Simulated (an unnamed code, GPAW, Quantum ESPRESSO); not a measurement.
# Bands by layer and vacuum level of monolayer GeSe

How far below the vacuum do the levels of monolayer GeSe lie, and where along the normal do they sit?

Main program and level: unnamed code, Quantum ESPRESSO 7.5 and GPAW 26.7.0; DFT, PBE, plane-wave PAW, default files, scalar-relativistic, in the first sound run; inputs show where later runs differ.

The database entry behind the starting cell differs from later determinations by our own check (about 0.3 % short), so it need not match the best structure at ambient conditions.

### 1. The starting structure

It takes space group Pnma (No. 62, orthorhombic). Conventional cell: a = 10.790 Å, b = 3.820 Å, c = 4.380 Å, α = 90.00°, β = 90.00°, γ = 90.00°. Se has 3 Ge at 2.54 to 2.58 Å nearest. Nearest to Ge lie 3 Se at 2.54 to 2.58 Å. Farther neighbours and most contacts between anions are not listed.

### 2. The crystal that the slab is cut from

The crystal itself, as given and without relaxation, is the reference for what the surface changes.

The input, input.yaml:

```yaml
crystal:
  lattice:
    - [10.79, 0.0, 0.0]
    - [0.0, 3.82, 0.0]
    - [0.0, 0.0, 4.38]
  atoms:
    - { symbol: Se, position: [0.148, 0.25, 0.503] }
    - { symbol: Se, position: [0.648, 0.25, 0.997] }
    - { symbol: Se, position: [0.352, 0.75, 0.003] }
    - { symbol: Se, position: [0.852, 0.75, 0.497] }
    - { symbol: Ge, position: [0.879, 0.25, 0.106] }
    - { symbol: Ge, position: [0.379, 0.25, 0.394] }
    - { symbol: Ge, position: [0.621, 0.75, 0.606] }
    - { symbol: Ge, position: [0.121, 0.75, 0.894] }
kpoints:
  mp_grid: { grid: [4, 8, 6] }
scf:
  occupations: { method: fermi_dirac, width: 0.02 }
  n_extra_bands: 12
hamiltonian:
  xc: pbe
  pseudopotentials: { kind: paw }
output:
  forces: true
  stress: true
  efg: { contact_densities: true }
  dos:
    projected: true
    de: 0.05
    e_range: [-30, 12]
    nscf_kmesh: { grid: [4, 10, 10] }
```

Command:

```
$ dft run input.yaml --threads 4 --pin off --max-ram 12288MiB --backend cpu --events-out ev --progress --plain --runs-dir out
```

Numbers of over 12 decimals in the logs are rounded to 6 here.

The program printed:

```text
scf.n_extra_bands = 12 over 60 filled bands (N_el = 120.0): the run solves 72 bands
Engine: dft, x86_64-unknown-linux-gnu
Pseudopotentials: kind: paw
Pseudopotential: Se, paw, valence charge 16, recommended cutoff 420 eV (normal), Se.paw
Pseudopotential: Ge, paw, valence charge 14, recommended cutoff 420 eV (normal), Ge.paw
Functional definition: PBE
  parameter kappa = 0.804
  parameter beta = 0.066725
  exchange = pbe_x(kappa = kappa, mu = beta*pi^2/3)
  correlation = pbe_c(beta = beta)
Crystal: 8 atoms, lattice volume = 180.534 Å³
Basis set: ecut = 420 eV, 3547 PW (Γ), exchange–correlation on 150×54×60 points (8 copies of the dense FFT grid, shifted against one another)
Bands: 72, of which v1, the nominal top of the filled ones, is band 60 counted from 1 (59 counted from 0)
Symmetry: 8 space group operations
Space group: Pnma (ITA 62), of the structure as read, at distance tolerance 5.7e-5 Å
k-points: 60 of 192
Non-local potential: Se, projectors of the file, l = 0: 2, l = 1: 2, l = 2: 3, l = 3: 1
Non-local potential: Ge, projectors of the file, l = 0: 2, l = 1: 2, l = 2: 3, l = 3: 1
PAW form: soft (Blöchl's): semilocal exchange-correlation on the pseudo side does not see the compensation charge
PAW one-centre angular grid: Se, 590 points (default); XC on 64 Gauss nodes
PAW one-centre angular grid: Ge, 590 points (default); XC on 64 Gauss nodes
Initial density: superposition of atomic densities (neutral atoms: chi_scale 0, normalization atom), corrected by the library's trained network
Initial wavefunctions: pseudopotential atomic-orbital guess
Functional: x = pbe(κ = 0.804, μ = 0.219515), c = pbe(β = 0.066725)
SCF iter   1: F=—  HF=-39057.946085 eV  |F-HF|=—  |Δ(HF+E_count)|=         —  Δρ=1.40e-3  dr2=4.48e-3  ethr=1.77e-3  ⟨swp⟩=6.2  Hψ=14948  notcnv=0  defer=3
preconditioner: auto → Resta (q_TF=auto, 2.549 Å⁻¹)  ε∞=2.7  [insulator: Δε(μ)=0.636 eV  Ē_g=18.718 eV  σ=0.020 eV  W_gap=1.00  n_scr=56 (ndim 8)  ℏωp=24.7 eV  f_vac=0.000  D(μ)=0.00/eV (n_scr^D=0)  ε∞_Penn≈2.7]
SCF iter   2: F=—  HF=-39057.944260 eV  |F-HF|=—  |Δ(HF+E_count)|=   1.82e-3  Δρ=7.17e-4  dr2=9.68e-4  ethr=3.73e-6  ⟨swp⟩=2.0  Hψ=8958  notcnv=0  defer=333
SCF iter   3: F=—  HF=-39057.944665 eV  |F-HF|=—  |Δ(HF+E_count)|=   4.05e-4  Δρ=1.93e-4  dr2=5.27e-5  ethr=8.07e-7  ⟨swp⟩=2.0  Hψ=7639  notcnv=0  defer=333
SCF iter   4: F=—  HF=-39057.944638 eV  |F-HF|=—  |Δ(HF+E_count)|=   2.73e-5  Δρ=8.47e-5  dr2=1.09e-5  ethr=4.40e-8  ⟨swp⟩=2.0  Hψ=7586  notcnv=0  defer=333
SCF iter   5: F=—  HF=-39057.944647 eV  |F-HF|=—  |Δ(HF+E_count)|=   9.31e-6  Δρ=1.52e-5  dr2=4.55e-7  ethr=9.11e-9  ⟨swp⟩=2.0  Hψ=7586  notcnv=0  defer=333
SCF iter   6: F=-39057.944647 eV  HF=-39057.944647 eV  |F-HF|=2.47e-8  |Δ(HF+E_count)|=   1.57e-7  Δρ=5.29e-6  dr2=4.44e-8  ethr=8.33e-11  ⟨swp⟩=7.9  Hψ=18609  notcnv=0
SCF 1 converged in 6 iterations: F = -39057.944647 eV  dr2 = 4.44e-8
  greatest PAW one-centre occupation: 1.000 electrons in one spin orbital (limit 2), on the Se atom at site 3 (counted from 0), in its partial waves of l = 2
NSCF: frozen V_eff on 108 k-points
SCF converged after 6 iterations
Free energy (F): -39057.944647 eV
Harris-Foulkes:  -39057.944647 eV  (|F-HF|=2.47e-8)
Internal energy: -39057.944647 eV  (E = F + TS)
E sigma→0 (E₀):  -39057.944647 eV
Fermi energy:    9.218201 eV
--- Per-component energies (eV) ---
  E_band       = -2051.131849
  E_kinetic    = 913.978075
  E_local      = -18633.214376  (includes V_loc(G=0)·N_el)
  E_nonlocal   = -725.088015
  E_hartree    = 8692.328911
  E_xc         = -719.331866
  E_vxc        = -650.572763  (∫ρ·V_xc dr)
  E_paw        = -15705.705874  (= ΣΔE_a)
  E_vpaw       = -340.902003  (= ΣTr[D̂ρ^β])
  E_aug_tail   = -0.001201  (compensation charges beyond the density's cutoff)
  E_ewald      = -12880.910302
  E_smearing   = -0.000000  (= −TS)
  E_closure    = -0.000000  (closes the sum)
  Σ components = -39057.944647   (vs F -39057.944647, Δ=0.00e0)
--- Forces (eV/Å), atoms counted from 1 ---
  atom   1  Se    -0.25197619    -0.00000000    -0.03241853
  atom   2  Se    -0.25197619     0.00000000     0.03241853
  atom   3  Se     0.25197619    -0.00000000    -0.03241853
  atom   4  Se     0.25197619     0.00000000     0.03241853
  atom   5  Ge     0.20217117    -0.00000000    -0.03049505
  atom   6  Ge     0.20217117     0.00000000     0.03049505
  atom   7  Ge    -0.20217117    -0.00000000    -0.03049505
  atom   8  Ge    -0.20217117     0.00000000     0.03049505
  max |Σ_I F_I| component: 8.33e-17 eV/Å
--- Stress (GPa, compression-positive) ---
        3.779252       0.000000       0.000000
        0.000000       3.165409      -0.000000
        0.000000      -0.000000       2.590446
  P = ⅓ Tr σ = 3.1784 GPa (31.784 kbar)
--- PAW observables at the nuclei: V_zz in 10²¹ V/m², potentials from the cell's mean, atoms counted from 1 ---
  atom   1  Se V_zz =    -9.105626   η = 0.1473   by run symmetry: allowed
            electrostatic potential = -4710.676459 V   contact ρ = 262888.392695 e/Å³
  atom   2  Se V_zz =    -9.105626   η = 0.1473   by run symmetry: allowed
            electrostatic potential = -4710.676459 V   contact ρ = 262888.392695 e/Å³
  atom   3  Se V_zz =    -9.105626   η = 0.1473   by run symmetry: allowed
            electrostatic potential = -4710.676459 V   contact ρ = 262888.392695 e/Å³
  atom   4  Se V_zz =    -9.105626   η = 0.1473   by run symmetry: allowed
            electrostatic potential = -4710.676459 V   contact ρ = 262888.392695 e/Å³
  atom   5  Ge V_zz =    -6.751547   η = 0.1438   by run symmetry: allowed
            electrostatic potential = -4321.564072 V   contact ρ = 210298.813446 e/Å³
  atom   6  Ge V_zz =    -6.751547   η = 0.1438   by run symmetry: allowed
            electrostatic potential = -4321.564072 V   contact ρ = 210298.813446 e/Å³
  atom   7  Ge V_zz =    -6.751547   η = 0.1438   by run symmetry: allowed
            electrostatic potential = -4321.564072 V   contact ρ = 210298.813446 e/Å³
  atom   8  Ge V_zz =    -6.751547   η = 0.1438   by run symmetry: allowed
            electrostatic potential = -4321.564072 V   contact ρ = 210298.813446 e/Å³
--- Band table (eV; the first three rows and the last of 60) ---
  k-point 0: bands = [... 56 lower, 7.5527, 7.7834, 8.0621, 8.7944, 9.5303, 11.5412, 11.6314, 11.6530, ... 8 higher]
  k-point 1: bands = [... 56 lower, 7.5459, 7.5883, 8.2471, 8.7059, 9.6770, 10.9799, 11.5224, 11.6526, ... 8 higher]
  k-point 2: bands = [... 56 lower, 7.3990, 8.3434, 8.3918, 8.8920, 9.9971, 10.3004, 10.4960, 10.9716, ... 8 higher]
  k-point 59: bands = [... 56 lower, 7.3869, 7.3869, 7.3869, 7.3869, 11.4479, 11.4479, 11.4479, 11.4479, ... 8 higher]
```

It took 8.3 s on 4 threads of AMD EPYC 9R45 (Zen 5), shared host; peak memory 1.1 GiB.

The column dr2 measures how far the density is from self-consistency, as an energy; F and HF (Harris–Foulkes) agree once it is small.

This step gave:

| Quantity | Value |
| --- | --- |
| free energy | -39057.9446 eV |
| Fermi energy | 9.218 eV |
| symmetry operations | 8 |
| pressure | 3.178 GPa |
| gap on the k-mesh | 0.6383 eV |
| zero of energy | valence-band maximum |
| share of occupied states in no projected shell | 0.0032 of the occupied states in the window |

The DOS has structure finer than the step of the table below, so its rows give means over 1 eV, whole bins alone (the curve runs from -26.1 to 3.54 eV). Peaks (eV: height): total -24.6: 400; Se 4p -3.4: 3.57, -2.7: 3.94, -2.2: 4.85, -1.4: 4.12; Ge 4p -12.9: 1.50, -3.4: 1.77, -2.2: 1.74, 3.2: 4.23; Ge 4s -12.9: 0.418, -8.2: 3.04, -7.7: 2.83, -0.8: 0.950; Se 4s -12.9: 10.2.

The DOS by E, zero at the valence-band maximum; means over each step; values in states/eV/cell:

```csv
E (eV),total,Se 4p,Ge 4p,Ge 4s,Se 4s,Ge 3d
-25,31.3,0.00909,0.00158,1.5e-4,0.00564,31.3
-24,8.70,0.00253,4.4e-4,4.1e-5,0.00157,8.70
-23,0,0,0,0,0,0
-22,0,0,0,0,0,0
-21,0,0,0,0,0,0
-20,0,0,0,0,0,0
-19,0,0,0,0,0,0
-18,0,0,0,0,0,0
-17,0,0,0,0,0,0
-16,0,0,0,0,0,0
-15,0.0848,0.00127,0.00618,0.0208,0.0564,0
-14,2.38,0.0660,0.371,0.349,1.59,8.9e-4
-13,5.49,0.0705,0.707,0.274,4.42,0.00657
-12,0.0430,1.5e-4,0.00341,0.00104,0.0382,0
-11,0,0,0,0,0,0
-10,0,0,0,0,0,0
-9,1.59,0.463,0.0691,0.986,0.0714,0
-8,4.29,1.17,0.194,2.63,0.280,7.3e-4
-7,1.53,0.404,0.0741,0.811,0.233,0
-6,0.588,0.120,0.0400,0.310,0.116,0
-5,2.53,1.43,0.933,0.112,0.0443,8.8e-4
-4,4.53,2.75,1.52,0.162,0.0755,0.00205
-3,5.23,3.34,1.54,0.221,0.0874,0.00253
-2,5.76,3.81,1.41,0.393,0.0683,0.00257
-1,5.11,3.01,1.15,0.828,0.0591,0.00130
0,0.837,0.536,0.124,0.157,0.00636,0
1,1.38,0.276,0.831,0.112,0.108,0
2,4.74,1.07,2.92,0.210,0.273,7.0e-4
3,6.11,1.60,3.63,0.159,0.166,7.8e-4
```

Simulated valence spectra by photon energy, shown to 13 eV, since a deeper line would dwarf them at some energies; the 100 % can be that line's tail at the edge; this run's widths, added to any smearing of the DOS itself: Gaussian 0.45 eV, Lorentzian 0.05 eV. The intensity by binding energy, zero at the valence-band maximum; values in % of the maximum within 13 eV:

```csv
binding energy (eV),21.2 eV,150 eV,600 eV,1486.7 eV,8047.8 eV
-1,0.383,0.332,0.333,0.257,0.121
0,8.33,4.72,6.17,5.29,2.66
1,72.5,40.9,54.3,46.6,23.3
2,99.6,47.5,65.8,55.2,23.4
3,81.3,38.8,53.9,45.0,18.6
4,71.0,33.9,47.2,39.3,16.0
5,40.7,20.2,27.9,23.2,9.71
6,3.68,7.45,7.94,7.56,6.42
7,9.15,16.3,17.6,16.8,14.0
8,26.0,43.7,47.8,45.5,37.4
9,8.19,12.8,14.0,13.1,10.6
10,0.188,0.698,0.514,0.386,0.285
11,0.0940,0.737,0.504,0.367,0.290
12,-,1.85,1.57,1.42,1.35
```

The spectra weight each projected shell by its atomic cross section (Dirac–Hartree–Slater) and angular factor, for linear light with the analyser at 54.7° from the polarisation. Broadening, on top of any smearing of the DOS itself: a Gaussian of 0.45 eV and a Lorentzian of 0.05 eV plus 0 times the binding energy (full widths), Fermi edge at 77 K. Curves are cut 10 eV under the photon energy, above any shell that the free atom's threshold puts out of reach, or at the lower edge of the window: 11.2 eV at 21.2 eV, 26.1 eV at 150 eV, 26.1 eV at 600 eV, 26.1 eV at 1486.7 eV and 26.1 eV at 8047.8 eV. Dipole terms alone, which is rough above 3 keV; no background, satellites or final-state effects.

Share of each shell in the spectrum's area (%), by photon energy:

```csv
shell,21.2 eV,150 eV,600 eV,1486.7 eV,8047.8 eV
Se 4s,0.0,1.1,2.5,7.4,35.3
Se 4p,87.0,1.4,4.6,11.3,19.1
Ge 4s,0.0,0.8,1.7,5.1,23.5
Ge 4p,12.9,0.4,1.2,2.8,4.2
Ge 3d,0.0,96.3,89.9,73.4,17.9
```

Cross sections used, in Mb an electron:

```
shell  21.2 eV  150 eV  600 eV  1486.7 eV  8047.8 eV
Se 4s        -   0.040  0.0052     0.0011     3.3e-5
Se 4p      2.0   0.021  0.0041     6.9e-4     7.5e-6
Ge 4s   0.0022   0.028  0.0036     7.4e-4     2.2e-5
Ge 4p     0.73   0.012  0.0023     3.6e-4     3.5e-6
Ge 3d        -    0.63   0.034     0.0019     3.0e-6
```

At this lattice the functional leaves a pressure of 3.2 GPa, which widens the bands against the functional's own equilibrium.

### 3. Relaxation

System of this step: GeSe. The cell holds 4 atoms: 2 Ge and 2 Se. Cell: a = 3.820 Å, b = 4.380 Å, c = 17.784 Å, α = 90.0°, β = 90.0°, γ = 90.0°. It derives from GeSe. How the cell was made: sheets cut from a layered crystal; 1 sheet. Regions: L1, 2 atoms (1 Se and 1 Ge); L2, 2 atoms (1 Ge and 1 Se). Vacuum lies along c.

The cut or typed positions aren't at rest, and spectra shift with geometry, so the relaxation comes first. A dispersion term is on.

The input, input.yaml:

```yaml
crystal:
  lattice:
    - [3.82, 0.0, 0.0]
    - [0.0, 4.38, 0.0]
    - [0.0, 0.0, 17.78382]
  atoms:
    - { symbol: Ge, position: [0.25, 0.394, 0.578268336] }
    - { symbol: Se, position: [0.75, 0.003, 0.561886591] }
    - { symbol: Se, position: [0.25, 0.503, 0.438113409] }
    - { symbol: Ge, position: [0.75, 0.894, 0.421731664] }
kpoints:
  mp_grid: { grid: [6, 6, 1] }
scf:
  occupations: { method: fermi_dirac, width: 0.02 }
  n_extra_bands: 8
hamiltonian:
  xc: pbe
  pseudopotentials: { kind: paw }
  dispersion: d3bj
output:
  forces: true
  write_potential: true
  volumetric_format: []
relax:
  f_tol: 0.03
  max_steps: 45
```

The program printed:

```text
[...]
Crystal: 4 atoms, lattice volume = 297.552 Å³
Basis set: ecut = 420 eV, 5853 PW (Γ), exchange–correlation on 54×60×240 points (8 copies of the dense FFT grid, shifted against one another)
Bands: 38, of which v1, the nominal top of the filled ones, is band 30 counted from 1 (29 counted from 0)
Symmetry: 4 space group operations
[...]
k-points: 16 of 36 (time reversal used)
[...]
SCF iter   1: F=—  HF=-19529.799341 eV  |F-HF|=—  |Δ(HF+E_count)|=         —  Δρ=1.18e-3  dr2=7.00e-3  ethr=1.77e-3  ⟨swp⟩=7.6  Hψ=2589  notcnv=0
[...]
SCF iter   6: F=-19529.798392 eV  HF=-19529.798393 eV  |F-HF|=2.49e-7  |Δ(HF+E_count)|=   8.27e-7  Δρ=7.08e-6  dr2=2.40e-7  ethr=1.76e-9  ⟨swp⟩=7.8  Hψ=3994  notcnv=0
SCF 1 converged in 6 iterations: F = -19529.798392 eV  dr2 = 2.40e-7
[...]
relax step   1: F+E_penalty+E_count = -19529.79839227 eV  Δ(F+E_penalty+E_count) = +0.000e0 eV  max|allowed force component| = 1.650e-1 eV/Å  Δτ_max = 0.0000 Å  (6 SCF iters, dr2 threshold 2.25e-5 eV, accepted)
[...]
iter 1 solved again at ethr=2.71e-5 eV; its pass at ethr=3.10e-3 eV (dr2=1.63e-2 eV) is discarded
[...]
SCF iter   5: F=-19529.836090 eV  HF=-19529.836091 eV  |F-HF|=5.09e-7  |Δ(HF+E_count)|=   4.04e-7  Δρ=2.09e-5  dr2=1.29e-6  ethr=2.83e-9  ⟨swp⟩=10.1  Hψ=5116  notcnv=0
SCF 2 converged in 5 iterations: F = -19529.836090 eV  dr2 = 1.29e-6
relax step   2: F+E_penalty+E_count = -19529.83609011 eV  Δ(F+E_penalty+E_count) = -3.770e-2 eV  max|allowed force component| = 1.031e-1 eV/Å  Δτ_max = 0.0849 Å  (5 SCF iters, dr2 threshold 1.70e-6 eV, accepted)
SCF iter   1: F=—  HF=-19529.829954 eV  |F-HF|=—  |Δ(HF+E_count)|=         —  Δρ=5.80e-3  dr2=7.30e-2  ethr=1.69e-3  ⟨swp⟩=5.6  Hψ=1743  notcnv=0  defer=1
[...]
SCF iter   7: F=-19529.824404 eV  HF=-19529.824404 eV  |F-HF|=2.58e-8  |Δ(HF+E_count)|=   6.07e-8  Δρ=2.64e-6  dr2=1.68e-8  ethr=1.67e-10  ⟨swp⟩=9.3  Hψ=3876  notcnv=0
SCF 3 converged in 7 iterations: F = -19529.824404 eV  dr2 = 1.68e-8
  Residual-converged pass: ⟨swp⟩=1.0  Hψ=672  notcnv=0  max |occ|·‖R‖ = 7.0e-9 eV (tolerance 1.0e-8 eV)  dr2=1.68e-8  dr2_onsite=7.38e-9  max |Δocc| = 8.2e-24
[...]
relax step   3: F+E_penalty+E_count = -19529.82440424 eV  Δ(F+E_penalty+E_count) = +1.169e-2 eV  max|allowed force component| = 2.185e-1 eV/Å  Δτ_max = 0.1950 Å  (7 SCF iters, rejected (line search))
[...]
relax step   4: F+E_penalty+E_count = -19529.85681202 eV  Δ(F+E_penalty+E_count) = -2.072e-2 eV  max|allowed force component| = 3.605e-2 eV/Å  Δτ_max = 0.0798 Å  (7 SCF iters, accepted)
[...]
relax step   5: F+E_penalty+E_count = -19529.85616516 eV  Δ(F+E_penalty+E_count) = +6.469e-4 eV  max|allowed force component| = 8.718e-2 eV/Å  Δτ_max = 0.0255 Å  (6 SCF iters, rejected (line search))
SCF iter   1: F=—  HF=-19529.858264 eV  |F-HF|=—  |Δ(HF+E_count)|=         —  Δρ=5.58e-4  dr2=1.20e-3  ethr=1.36e-5  ⟨swp⟩=3.1  Hψ=1193  notcnv=0  defer=46
[...]
SCF iter   5: F=-19529.857913 eV  HF=-19529.857913 eV  |F-HF|=1.15e-7  |Δ(HF+E_count)|=   2.86e-7  Δρ=4.86e-6  dr2=6.74e-8  ethr=1.67e-10  ⟨swp⟩=7.9  Hψ=4195  notcnv=0
SCF 6 converged in 5 iterations: F = -19529.857913 eV  dr2 = 6.74e-8
relax step   6: F+E_penalty+E_count = -19529.85791276 eV  Δ(F+E_penalty+E_count) = -1.101e-3 eV  max|allowed force component| = 1.444e-2 eV/Å  Δτ_max = 0.0126 Å  (5 SCF iters, accepted)
NSCF: frozen V_eff on 16 k-points
the band table was solved once a step of the walk had ended and its energy, with any forces and stress, was formed, with the checks that follow a solve (3239 applications of the Hamiltonian). They found nothing against the state; the energy, forces and stress were not computed again (output.eigenvalues in the input reference)
WARN: The input density's exchange-correlation potential varies sharply where the density is thin. Do not read a vacuum level from v_tot or v_xc, or from such a field of the output density. On a cell that repeats whose density bears no net charge and no dipole along the vacuum's axis use v_es (v_loc + v_h of the components); under efield.dipole_correction with no amplitude use v_es + v_field, which holds any external [...]
SCF converged after 5 iterations
Free energy (F): -19529.857913 eV
[...]
Internal energy: -19529.857913 eV  (E = F + TS)
E sigma→0 (E₀):  -19529.857913 eV
Fermi energy:    0.136890 eV
[...]
--- Forces (eV/Å), atoms counted from 1 ---
  atom   1  Ge     0.00000000    -0.00316031    -0.01443750
  atom   2  Se     0.00000000     0.00315334     0.00847839
  atom   3  Se     0.00000000     0.00315334    -0.00847839
  atom   4  Ge     0.00000000    -0.00316031     0.01443750
  max |Σ_I F_I| component: 1.39e-5 eV/Å
--- Band table (eV; the first three rows and the last of 16) ---
  k-point 0: bands = [... 26 lower, -3.3910, -2.4843, -2.0635, -1.1219, 0.9984, 2.3973, 3.0947, 3.5630, ... 4 higher]
  k-point 1: bands = [... 26 lower, -3.2316, -2.0065, -1.7726, -1.3565, 1.0900, 2.4638, 2.5920, 3.0840, ... 4 higher]
  k-point 2: bands = [... 26 lower, -2.7662, -1.9764, -1.6516, -0.5240, 1.1946, 1.5216, 2.2526, 2.4003, ... 4 higher]
  k-point 15: bands = [... 26 lower, -4.2538, -4.2538, -2.2213, -2.2213, 2.6555, 2.6555, 4.6699, 4.6699, ... 4 higher]
--- Relaxed structure (6 steps of the walk, 4 accepted, 0 SCFs on fresh bases) ---
  F+E_penalty+E_count = -19529.85791276 eV   max|allowed force component| = 1.444e-2 eV/Å
  atoms:
    - { symbol: Ge, position: [0.25, 0.401917, 0.569707] }
    - { symbol: Se, position: [0.750000, -0.00491691, 0.571624] }
    - { symbol: Se, position: [0.25, 0.495083, 0.428376] }
    - { symbol: Ge, position: [0.750000, 0.901917, 0.430293] }
```

Run time: 5.6 s. Hardware: 4 threads; peak memory 0.68 GiB.

Step by step:

| step | energy less that of the first step (eV) | largest force component (eV/Å) |
| --- | --- | --- |
| 1 | 0.0000 | 0.1650 |
| 2 | -0.0377 | 0.1031 |
| 3 | -0.0260 | 0.2185 |
| 4 | -0.0584 | 0.0360 |
| 5 | -0.0578 | 0.0872 |
| 6 | -0.0595 | 0.0144 |

Relaxation steps 3, 5 were tried and not accepted.

The run keeps the 4 symmetry operations that it works with, so distortions that break them were not tested.

The atoms that moved most (Å):

```csv
atom,dx,dy,dz,length
Se2,0.000,-0.035,0.173,0.177
Se3,0.000,-0.035,-0.173,0.177
Ge1,0.000,0.035,-0.152,0.156
Ge4,0.000,0.035,0.152,0.156
```

Final coordinates:

```xyz
4
Lattice="3.8200 0.0000 0.0000 0.0000 4.3800 0.0000 0.0000 0.0000 17.7838" Properties=species:S:1:pos:R:3
Ge    0.9550    1.7604   10.1316
Se    2.8650   -0.0215   10.1657
Se    0.9550    2.1685    7.6182
Ge    2.8650    3.9504    7.6523
```

This step gave:

| Property | Result |
| --- | --- |
| free energy | -19529.8579 eV |
| Fermi energy | 0.1369 eV |
| symmetry operations | 4 |
| gap on the k-mesh | 1.325 eV |
| ionisation potential, upper face | 4.589 eV |
| upper vacuum level less the lowest empty level (Kohn–Sham affinity) | 3.264 eV |
| ionisation potential, lower face | 4.589 eV |

The relaxation ends 15 meV an atom lower, with a largest force component of 0.014 eV/Å.

(Part 1 of 7 ends here.)

[Logs are printed without paths, hosts, clocks, repeated set-up lines and the standing remarks that a program may print on its own settings, such as how far it seeks lower states.]

[Hosts, paths, dates, database ids (printed as entryN), source tags and the programs' standing remarks are cut or masked in the printed files.]

[Maps of the electrostatic potential energy from the unnamed code leave out the sawtooth potential of an applied field or a dipole correction, so their vacuum need not be flat; work functions include it.]
